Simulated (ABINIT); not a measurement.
Two runs on CsH (Fm-3m).

The database entry behind the starting cell differs from later determinations by our own check (0.1 to 0.3 % short, probably kX units), so it need not match the best structure at ambient conditions.

```
Cs H
1.0
     0.00000    3.18800    3.18800
     3.18800    0.00000    3.18800
     3.18800    3.18800    0.00000
Cs H
1 1
Direct
  0.00000 0.00000 0.00000
  0.50000 0.50000 0.50000
```

The cell and positions come from the Crystallography Open Database and are kept as given unless a step says otherwise. Spin-orbit coupling is left out unless a run names it.

The first (ABINIT, G0W0 on LDA, norm-conserving files, 4×4×4 mesh, 47 bands, screening to 106.1 eV, Godby-Needs plasmon pole) moved the gap on the mesh from 1.96 eV to 4.02 eV.

Question: What gap does the second give (ABINIT, evGW0 on LDA, norm-conserving files, 4×4×4 mesh, 47 bands, screening to 106.1 eV, Godby-Needs plasmon pole, carried to self-consistency)?

4.36 eV, that is +0.34 eV from the first. Updating the levels in G widens the gap a little.

The many-body steps are scalar-relativistic: spin-orbit coupling is not in them.

Measured cost of this study's runs, whether or not they are used above (ABINIT, LDA, CsH, 2 atoms, cutoff 31 Ha), all on 4 MPI ranks of Arm Neoverse V2, shared host:

| run | k-mesh | bands | screening cutoff | frequencies | runs | wall time |
| --- | --- | --- | --- | --- | --- | --- |
| SCF | 6×6×6 | – | – | – | 1 | 7 s |
| states at fixed density | 4×4×4 | 51 | – | – | 1 | 13 s |
| screening | 4×4×4 | 47 | 3.9 Ha | plasmon pole | 1 | 7 s |
| G0W0 self-energy | 4×4×4 | 47 | 3.9 Ha | plasmon pole | 1 | 4.7 s |
| evGW0 self-energy, one cycle | 4×4×4 | 47 | 3.9 Ha | plasmon pole | 4 | 28 s each |

Each time is that of one step. Some steps read the files of earlier runs, which need not all be listed here.

[Paths, hosts, dates, memory and timing lines, banners, echoed tables and standing remarks are left out of the program output.]

[Logs are printed without paths, hosts, clocks, repeated set-up lines and the standing remarks that a program may print on its own settings, such as how far it seeks lower states.]

[Runs of the session that timed out or met a known fault of the program may be left out.]

[Hosts, paths, dates, database ids (printed as entryN), source tags and the programs' standing remarks are cut or masked in the printed files.]

[G0W0 gaps are taken among the corrected bands and points alone; a level outside them can change the order at an edge.]

[Where the unnamed code stands beside ABINIT at settings called matched, ABINIT's density can come from a denser mesh and the files from another edition; pairs whose starting gaps differed by over 0.03 eV were left out, so agreement reads better than it is.]
